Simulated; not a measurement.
The system is EuNiGe3, space group I4mm.

```yaml
crystal:
  lattice:
    - [-4.33152, 4.33152, 9.81296]
    - [0.00000, 0.00000, 9.81296]
    - [0.00000, 4.33152, 0.00000]
  atoms:
    - { symbol: Eu, position: [0.00000, 0.00163, 0.00000] }
    - { symbol: Eu, position: [0.50000, 0.00163, 0.00000] }
    - { symbol: Ni, position: [0.00000, 0.34594, 0.00000] }
    - { symbol: Ni, position: [0.50000, 0.34594, 0.00000] }
    - { symbol: Ge, position: [0.50000, 0.74737, 0.50000] }
    - { symbol: Ge, position: [0.00000, 0.74737, 0.50000] }
    - { symbol: Ge, position: [0.00000, 0.24737, 0.50000] }
    - { symbol: Ge, position: [0.50000, 0.24737, 0.50000] }
    - { symbol: Ge, position: [0.00000, 0.58318, 0.00000] }
    - { symbol: Ge, position: [0.50000, 0.58318, 0.00000] }
```

Computed with an electronic-structure code: PBEsol with U = 6 eV on Eu f; plane-wave spin-polarised DFT, collinear, default PAW files, self-consistent single point. Settings: cutoff 420 eV, 7×14×14 k-mesh, Fermi-Dirac occupations, smearing width 0.1 eV, search for lower states off, initial order antiferro q=(1/2,1/2,1/2) +--+, supercell matrix ([2, 0, 0], [1, 1, 0], [1, 0, 1]), start orbitals atoms, PAW set soft 2, starting moments 7 -7 -1 1 0 0 0 0 0 0 μB. Functional: PBEsol with U = 6 eV on Eu f. The cell is a computed entry of a database, at its computed volume; whether it is the phase that this substance takes at low temperature was not checked, so the results belong to this structure alone. The program's own search for lower states was off in the run that this rests on. The 4f shell is half filled, so it carries no orbital moment to first order.

Q: What does the calculation give for the site moment?

By Hund's rule a half-filled 4f shell holds seven parallel spins, so Eu carries about 7 μB. Opposed moments of equal size cancel, so the cell has no net moment. Symmetry leaves 4 kinds of site among the 10 atoms, and equivalent atoms carry values of equal size. Of the site moment by atom, the largest in size is 6.89 μB, on Eu1.

Site moment by atom:

```tsv
atom	site moment (μB)
Eu1	6.89
Eu2	-6.89
Ni3	0.00
Ni4	0.00
Ge5	0.00
Ge6	0.00
Ge7	0.00
Ge8	0.00
Ge9	0.00
Ge10	0.00
```

Cost of the run (SCF, PBEsol+U, spin-polarised, EuNiGe3, 10 atoms, k-mesh 7×14×14, cutoff 420 eV): 3.2 min of wall time on 4 threads of Arm Neoverse V1, shared host.

[Logs and program files are shortened in this print: banners, set-up blocks, solver, clock and traceback lines can be left out without a mark of their own.]

[Logs are printed without paths, hosts, clocks, repeated set-up lines and the standing remarks that a program may print on its own settings, such as how far it seeks lower states.]

[Hosts, paths, dates, database ids (printed as entryN), source tags and the programs' standing remarks are cut or masked in the printed files.]

[Where a cell is said to come from a database of computed structures, the database is the Materials Project.]
